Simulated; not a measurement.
## The self-interstitial Li_i (8-fold void) in Li2O (Fm-3m) at charge −1

Wanted: the geometry of Li_i (8-fold void) at charge −1 in Li2O (Fm-3m), and the states that it brings. We take a cell of 81 host atoms with 1 Li put in.

Main program and level: unnamed code; plane-wave PAW DFT, PBEsol and r2SCAN; relaxation and single points of a defect supercell at fixed charge in a uniform background.

Most raw output is cut from this account.

## Step 1: Starting point

The cell holds 82 atoms: 55 Li and 27 O. Cell: a = 9.712 Å, b = 9.712 Å, c = 9.712 Å, α = 60.0°, β = 60.0°, γ = 60.0°. It derives from Li2O (space group Fm-3m). Nearest the centre at fractional (0.167, 0.833, 0.833): Li82 at 0.00 Å, Li16 at 1.98 Å, Li53 at 1.98 Å, Li22 at 1.98 Å, Li26 at 1.98 Å, Li20 at 1.98 Å, Li79 at 1.98 Å, Li8 at 1.98 Å. The cell carries charge −1.

Known beforehand: the electronic dielectric constant, 2.94, and the static one, 7.44, from a response run on this crystal (DFPT, PBEsol) at that run's own cell.

The cell's shortest repeat is 9.7 Å.

The total moment is held at 2 μB.

## Step 2: Geometry, PBEsol

Each atom starts 0.05 Å or so off its site in a random direction: a symmetric start keeps its symmetry, and would miss off-centre moves and Jahn–Teller distortions. Forces are taken at one point at (¼, ¼, ¼). The cell holds 1 electron more than the neutral one, with a uniform background that keeps it neutral on the whole. The moment is locked at 2 μB to get this spin state; other moments, where tried, are runs of their own.

qm1_M2.relax/input.yaml

```yaml
crystal:
  lattice:
    - [0.0, 6.86718926, 6.86718926]
    - [6.86718926, 0.0, 6.86718926]
    - [6.86718926, 6.86718926, 0.0]
  atoms:
    - { symbol: Li, position: [0.25, 0.25, 0.25] }
    - { symbol: Li, position: [0.08333333, 0.08333333, 0.08333333] }
    - { symbol: O, position: [0.0, 0.0, 0.0] }
    - { symbol: Li, position: [0.25, 0.25, 0.58333333] }
    - { symbol: Li, position: [0.08333333, 0.08333333, 0.41666667] }
    - { symbol: O, position: [0.0, 0.0, 0.33333333] }
    - { symbol: Li, position: [0.25, 0.25, 0.91666667] }
    - { symbol: Li, position: [0.08333333, 0.08333333, 0.75] }
    - { symbol: O, position: [0.0, 0.0, 0.66666667] }
    - { symbol: Li, position: [0.25, 0.58333333, 0.25] }
    - { symbol: Li, position: [0.08333333, 0.41666667, 0.08333333] }
    - { symbol: O, position: [0.0, 0.33333333, 0.0] }
    - { symbol: Li, position: [0.25, 0.58333333, 0.58333333] }
    - { symbol: Li, position: [0.08333333, 0.41666667, 0.41666667] }
    - { symbol: O, position: [0.0, 0.33333333, 0.33333333] }
    - { symbol: Li, position: [0.25, 0.58333333, 0.91666667] }
    - { symbol: Li, position: [0.08333333, 0.41666667, 0.75] }
    - { symbol: O, position: [0.0, 0.33333333, 0.66666667] }
    - { symbol: Li, position: [0.25, 0.91666667, 0.25] }
    - { symbol: Li, position: [0.08333333, 0.75, 0.08333333] }
    - { symbol: O, position: [0.0, 0.66666667, 0.0] }
    - { symbol: Li, position: [0.25, 0.91666667, 0.58333333] }
    - { symbol: Li, position: [0.08333333, 0.75, 0.41666667] }
    - { symbol: O, position: [0.0, 0.66666667, 0.33333333] }
    - { symbol: Li, position: [0.25, 0.91666667, 0.91666667] }
    - { symbol: Li, position: [0.08333333, 0.75, 0.75] }
    - { symbol: O, position: [0.0, 0.66666667, 0.66666667] }
    - { symbol: Li, position: [0.58333333, 0.25, 0.25] }
    - { symbol: Li, position: [0.41666667, 0.08333333, 0.08333333] }
    - { symbol: O, position: [0.33333333, 0.0, 0.0] }
    - { symbol: Li, position: [0.58333333, 0.25, 0.58333333] }
    - { symbol: Li, position: [0.41666667, 0.08333333, 0.41666667] }
    - { symbol: O, position: [0.33333333, 0.0, 0.33333333] }
    - { symbol: Li, position: [0.58333333, 0.25, 0.91666667] }
    - { symbol: Li, position: [0.41666667, 0.08333333, 0.75] }
    - { symbol: O, position: [0.33333333, 0.0, 0.66666667] }
    - { symbol: Li, position: [0.58333333, 0.58333333, 0.25] }
    - { symbol: Li, position: [0.41666667, 0.41666667, 0.08333333] }
    - { symbol: O, position: [0.33333333, 0.33333333, 0.0] }
    - { symbol: Li, position: [0.58333333, 0.58333333, 0.58333333] }
    - { symbol: Li, position: [0.41666667, 0.41666667, 0.41666667] }
    - { symbol: O, position: [0.33333333, 0.33333333, 0.33333333] }
    - { symbol: Li, position: [0.58333333, 0.58333333, 0.91666667] }
    - { symbol: Li, position: [0.41666667, 0.41666667, 0.75] }
    - { symbol: O, position: [0.33333333, 0.33333333, 0.66666667] }
    - { symbol: Li, position: [0.58333333, 0.91666667, 0.25] }
    - { symbol: Li, position: [0.41666667, 0.75, 0.08333333] }
    - { symbol: O, position: [0.33333333, 0.66666667, 0.0] }
    - { symbol: Li, position: [0.58333333, 0.91666667, 0.58333333] }
    - { symbol: Li, position: [0.41666667, 0.75, 0.41666667] }
    - { symbol: O, position: [0.33333333, 0.66666667, 0.33333333] }
    - { symbol: Li, position: [0.58333333, 0.91666667, 0.91666667] }
    - { symbol: Li, position: [0.41666667, 0.75, 0.75] }
    - { symbol: O, position: [0.33333333, 0.66666667, 0.66666667] }
    - { symbol: Li, position: [0.91666667, 0.25, 0.25] }
    - { symbol: Li, position: [0.75, 0.08333333, 0.08333333] }
    - { symbol: O, position: [0.66666667, 0.0, 0.0] }
    - { symbol: Li, position: [0.91666667, 0.25, 0.58333333] }
    - { symbol: Li, position: [0.75, 0.08333333, 0.41666667] }
    - { symbol: O, position: [0.66666667, 0.0, 0.33333333] }
    - { symbol: Li, position: [0.91666667, 0.25, 0.91666667] }
    - { symbol: Li, position: [0.75, 0.08333333, 0.75] }
    - { symbol: O, position: [0.66666667, 0.0, 0.66666667] }
    - { symbol: Li, position: [0.91666667, 0.58333333, 0.25] }
    - { symbol: Li, position: [0.75, 0.41666667, 0.08333333] }
    - { symbol: O, position: [0.66666667, 0.33333333, 0.0] }
    - { symbol: Li, position: [0.91666667, 0.58333333, 0.58333333] }
    - { symbol: Li, position: [0.75, 0.41666667, 0.41666667] }
    - { symbol: O, position: [0.66666667, 0.33333333, 0.33333333] }
    - { symbol: Li, position: [0.91666667, 0.58333333, 0.91666667] }
    - { symbol: Li, position: [0.75, 0.41666667, 0.75] }
    - { symbol: O, position: [0.66666667, 0.33333333, 0.66666667] }
    - { symbol: Li, position: [0.91666667, 0.91666667, 0.25] }
    - { symbol: Li, position: [0.75, 0.75, 0.08333333] }
    - { symbol: O, position: [0.66666667, 0.66666667, 0.0] }
    - { symbol: Li, position: [0.91666667, 0.91666667, 0.58333333] }
    - { symbol: Li, position: [0.75, 0.75, 0.41666667] }
    - { symbol: O, position: [0.66666667, 0.66666667, 0.33333333] }
    - { symbol: Li, position: [0.91666667, 0.91666667, 0.91666667] }
    - { symbol: Li, position: [0.75, 0.75, 0.75] }
    - { symbol: O, position: [0.66666667, 0.66666667, 0.66666667] }
    - { symbol: Li, position: [0.166667, 0.833333, 0.833333] }
  host:
    repeats: [3, 3, 3]
    atoms:
      - { symbol: Li, position: [0.75, 0.75, 0.75] }
      - { symbol: Li, position: [0.25, 0.25, 0.25] }
      - { symbol: O, position: [0.0, 0.0, 0.0] }
total_charge: -1
basis:
  ecutwfc: 420
  xc_grid: 2
hamiltonian:
  xc: pbesol
  pseudopotentials: { kind: paw, paw: { folder: soft_1 }, xc_functional: pbe }
kpoints:
  mp_grid: { grid: [1, 1, 1], shift: [0.25, 0.25, 0.25] }
magnetization:
  spin_polarized: true
  initial_magnetization: 2
  spin_locking: { lock_magnetization: hard }
scf:
  occupations: { method: fixed }
  max_iter: 60
output:
  forces: true
  charged_corrections:
    epsilon: 2.94
    static_epsilon: 7.44
    defect_position: [0.166667, 0.833333, 0.833333]
relax:
  f_tol: 0.02
  max_steps: 80
  random_displacement: { amplitude: 0.05, seed: 912 }
checkpoint:
  write: "../qm1_M2.relax.run"
  compress: false
  write_wavefunctions: true
  write_every: 100000
```

Started as:

```
> dft run input.yaml --threads 4 --pin off --max-ram 7536MiB --backend cpu --events-out ev --progress --plain --runs-dir out
```

Run time: 2.4 min. Hardware: 4 threads of Arm Neoverse V2, shared host; peak memory 2 GiB; 9.4 min of CPU time.

The steps of the relaxation:

```
step  energy less that of the first step (eV)  largest force component (eV/Å)
   1                                   0.0000                          2.1171
   2                                  -1.8161                          1.2524
   3                                  -2.6008                          0.1275
   4                                  -2.5973                          0.2389
   5                                  -2.6263                          0.0256
   6                                  -2.6279                          0.0250
   7                                  -2.6279                          0.0306
   8                                  -2.6288                          0.0103
   9                                  -2.6293                          0.0118
```

Relaxation steps 4, 7 were tried and not accepted.

The atoms that moved most (Å, from the sites as typed, ahead of the random displacement, the mean shift of all atoms taken out):

```
atom      dx      dy      dz  length
 Li8   0.090  -0.087   0.083   0.150
Li22  -0.088  -0.086   0.082   0.148
Li79   0.090  -0.081  -0.084   0.147
Li26  -0.084  -0.081  -0.083   0.143
Li53  -0.085   0.090   0.071   0.143
Li20   0.081   0.082  -0.081   0.141
Li25   0.081   0.082   0.080   0.140
Li16  -0.083   0.086  -0.073   0.140
```

The largest force component ends at 0.0118 eV/Å, within the tolerance of 0.02 eV/Å. The energy fell by 2.63 eV, counted from the randomly displaced start.

Neighbours of Li82 at the end:

```
atom  distance (Å)
 Li8         2.117
Li22         2.119
Li26         2.122
Li79         2.123
Li25         2.126
Li53         2.131
Li20         2.135
Li16         2.137
  O9         2.164
  O3         2.175
 O54         2.179
 O48         2.196
 O36         2.196
```

## Step 3: Levels and charges at this geometry

The relaxed structure is kept and the sampling changed to a 2×2×2 shifted mesh. This run also reports how far each state near the gap is spread, and the spin density at the nuclei.

The sampling is now a 2×2×2 shifted mesh.

qm1_M2.point/input.yaml

```yaml
crystal:
  checkpoint: "../qm1_M2.relax.run"
  host: checkpoint
total_charge: -1
basis:
  ecutwfc: 420
  xc_grid: 2
hamiltonian:
  xc: pbesol
  pseudopotentials: { kind: paw, paw: { folder: soft_1 }, xc_functional: pbe }
kpoints:
  mp_grid: { grid: [2, 2, 2], shift: [0.5, 0.5, 0.5] }
magnetization:
  spin_polarized: true
  initial_magnetization: 2
  spin_locking: { lock_magnetization: hard }
scf:
  occupations: { method: fermi_dirac, width: 0.01 }
  max_iter: 60
output:
  forces: true
  eigenvalues: true
  charged_corrections:
    epsilon: 2.94
    static_epsilon: 7.44
    defect_position: [0.166667, 0.833333, 0.833333]
  eigenstates: { localisation: true }
  populations: true
  efg: {}
checkpoint:
  read: "../qm1_M2.relax.run"
  write: "../qm1_M2.point.run"
  compress: false
  write_wavefunctions: false
  write_every: 100000
```

It took 2.2 min on 4 threads; peak memory 3.5 GiB.

Under PBEsol at a 2×2×2 shifted mesh the largest force component on this structure is 0.17 eV/Å, so it isn't at rest in these settings.

States next to the filling edge at the first k-point, on the run's own zero (eigenstates.tsv). The participation number counts the atoms that a state is spread over, of 82; bands count from 0.

```
spin  band  energy (eV)  occupation  participation  largest share on  share
down   157        2.656        1.00           23.5               O42   0.06
down   158        2.717        1.00           35.4               O15   0.04
down   159        2.726        1.00           32.8               O15   0.05
down   160        2.731        1.00           31.0               O69   0.06
down   161        2.930        1.00           32.2               O69   0.05
down   162        2.931        1.00           32.4               O69   0.05
down   163        8.586        0.00           75.0              Li44   0.02
down   164        8.598        0.00           69.3              Li61   0.02
down   165        8.636        0.00           73.1              Li11   0.02
down   166        8.794        0.00           73.3              Li29   0.02
down   167        9.136        0.00           75.8              Li43   0.02
  up   161        2.930        1.00           32.2               O69   0.05
  up   162        2.932        1.00           32.4               O69   0.05
  up   163        8.238        1.00           74.1              Li44   0.02
  up   164        8.248        1.00           64.5              Li61   0.02
  up   165        8.355        1.00           70.7              Li49   0.02
  up   166        8.514        1.00           73.0              Li19   0.02
  up   167        8.806        0.00           73.8              Li43   0.02
  up   168        8.872        0.00           75.4              Li64   0.02
  up   169        8.965        0.00           70.3              Li59   0.02
  up   170        9.213        0.00           76.3              Li13   0.02
  up   171        9.266        0.00           75.3               O51   0.02
```

Valence electrons by atom (Löwdin), nearest atoms first, with the excess over far atoms of the same element, which can also hold differences between inequivalent host sites (the log counts sites from 0):

```
atom  distance from the centre (Å)  electrons  excess
Li82                          0.02      2.324   0.032
Li20                          2.12      2.296   0.004
Li16                          2.12      2.297   0.005
Li25                          2.12      2.299   0.007
Li53                          2.13      2.297   0.006
Li26                          2.13      2.299   0.008
Li79                          2.13      2.297   0.006
 Li8                          2.13      2.298   0.006
```

The atoms' spheres hold 0.27 of the 2 μB, none over 0.01 μB.

Contact couplings A = (2/3) μ0 ge μB gN μN ρs / (2S h), for each element's most abundant magnetic isotope:

```
atom  isotope  distance from the centre (Å)  contact spin density (e/Å³)  A (MHz)
  O9      17O                          2.18                        0.504    -22.6
  O3      17O                          2.18                        0.503    -22.6
 O54      17O                          2.18                        0.488    -21.9
 O48      17O                          2.18                        0.468    -21.0
 O78      17O                          5.11                        0.465    -20.9
 O42      17O                          5.11                        0.463    -20.8
 O66      17O                          5.12                        0.462    -20.7
 O72      17O                          5.12                        0.452    -20.3
 O36      17O                          2.21                        0.451    -20.2
 O69      17O                          6.86                        0.444    -19.9
```

## Step 4: Single point, r2SCAN

r2SCAN on the same structure is run to see how far the result rests on the functional, though not on the errors that semilocal functionals share; the sampling changes too, to one point at (¼, ¼, ¼), so differences hold both changes.

The sampling is now one point at (¼, ¼, ¼).

qm1_M2.r2scan/input.yaml

```yaml
crystal:
  checkpoint: "../qm1_M2.relax.run"
  host: checkpoint
total_charge: -1
basis:
  ecutwfc: 500
  xc_grid: 2
hamiltonian:
  xc: r2scan
  pseudopotentials: { kind: paw, paw: { folder: soft_1 } }
kpoints:
  mp_grid: { grid: [1, 1, 1], shift: [0.25, 0.25, 0.25] }
magnetization:
  spin_polarized: true
  initial_magnetization: 2
  spin_locking: { lock_magnetization: hard }
scf:
  occupations: { method: fermi_dirac, width: 0.01 }
  max_iter: 60
output:
  forces: true
  eigenvalues: true
  charged_corrections:
    epsilon: 2.94
    static_epsilon: 7.44
    defect_position: [0.166667, 0.833333, 0.833333]
checkpoint:
  write: "../qm1_M2.r2scan.run"
  compress: false
  write_wavefunctions: false
  write_every: 100000
```

Wall time 67 s (4 threads); peak memory 2.5 GiB.

Under r2SCAN at one point at (¼, ¼, ¼) the largest force component on this structure is 0.19 eV/Å, so it isn't at rest in these settings. Filled and empty levels lie 0.19 eV apart, against 0.08 eV under PBEsol at the same k-points.

The atoms' spheres hold 0.39 of the 2 μB, none over 0.01 μB.

From the caveats of place-levels on the PBEsol run of this state at a 2×2×2 shifted mesh, each cut to its opening words:

- charge −1 (2 μB): it parts from the run at its places by a charge that spreads by about 3.8 Å along one vector (1.4 Å or more is wide), by its potential at epsilon 2.94, taken [...]
- charge −1 (2 μB): its alignment with the host at atomic sites is doubtful: the mean over the far sites moves by -0.0733 eV from their farther parts to their nearer, more than [...]
- charge −1 (2 μB): the host's ions (past the first shell or, of a walk that freed a part, those that it held) aren't shown at rest: they stand up to 0.042 Å off their sites, 1.41 [...]
- charge −1 (2 μB): its displacements don't fall off away from the defect: farther atoms stand 0.019 Å off the host's places
- charge −1 (2 μB): its moments are held at its close (magnetization.spin_locking), by a field of 0.172 eV a Bohr magneton, and its energy and levels are of the state that this [...]

## Step 5: What came out

| Property | Result |
| --- | --- |
| charge | −1 |
| total moment | 2.00 μB, locked in the input |
| energy over the lowest state of this charge, uncorrected | 0.20 eV |
| energy gained in the first finished relaxation of this state as set up | 2.63 eV, from the start as set up |
| largest displacement from the places given at the start (PBEsol) | 0.15 Å |
| neighbours of Li82 (PBEsol) | Li 2.12, Li 2.12, Li 2.12, Li 2.12, Li 2.13, Li 2.13, Li 2.14, Li 2.14, O 2.16, O 2.18, O 2.18 Å |
| states at the filling edge | filled in part |

What this shows: At charge −1 the cell relaxes by 2.63 eV from its start (a figure that depends in part on that start) in its first finished relaxation; after the last one (PBEsol) atoms stand up to 0.15 Å from the places given at the start. place-levels (PBEsol) holds charge −1 at 0 μB (lowest) and 2 μB (0.20 eV over the lowest), and puts (0/−1) at 5.06 eV (with band filling) above the valence top, with a gap of 4.88 eV. Another run of this charge, with another spin or start, lies 0.20 eV lower under PBEsol at a 2×2×2 shifted mesh, so this is not the ground state. The energy fell by 2.629 eV from the randomly displaced start; against the sites as typed, Li8 ends farthest off, by 0.15 Å, once the mean shift is taken out. Under PBEsol at a 2×2×2 shifted mesh the largest force component on this structure is 0.17 eV/Å, so it isn't at rest in these settings. Under PBEsol at a 2×2×2 shifted mesh, some levels at the filling edge are filled in part, under a smearing of 0.01 eV. Under PBEsol the spin or a carrier reads as spread out; as far as it is, those hyperfine couplings shrink as the cell grows and aren't those of a centre alone. Under r2SCAN at one point at (¼, ¼, ¼), the place-levels run that reads this state adds a band-filling term of -0.37 eV, which it does where it finds carriers beyond a band edge of the host. Keep in mind: PBEsol makes the gap too small and tends to spread out bound carriers; force components of up to 0.17 eV/Å remain in a run at the final settings.

[Logs are printed without paths, hosts, clocks, repeated set-up lines and the standing remarks that a program may print on its own settings, such as how far it seeks lower states.]

[Hosts, paths, dates, database ids (printed as entryN), source tags and the programs' standing remarks are cut or masked in the printed files.]

[A defect's name tells the site on which it was built; relaxed atoms can leave that site.]

[For some hosts the program warned that the k-mesh of the response run may be too coarse for force constants and the static dielectric constant; such warnings are not shown here.]
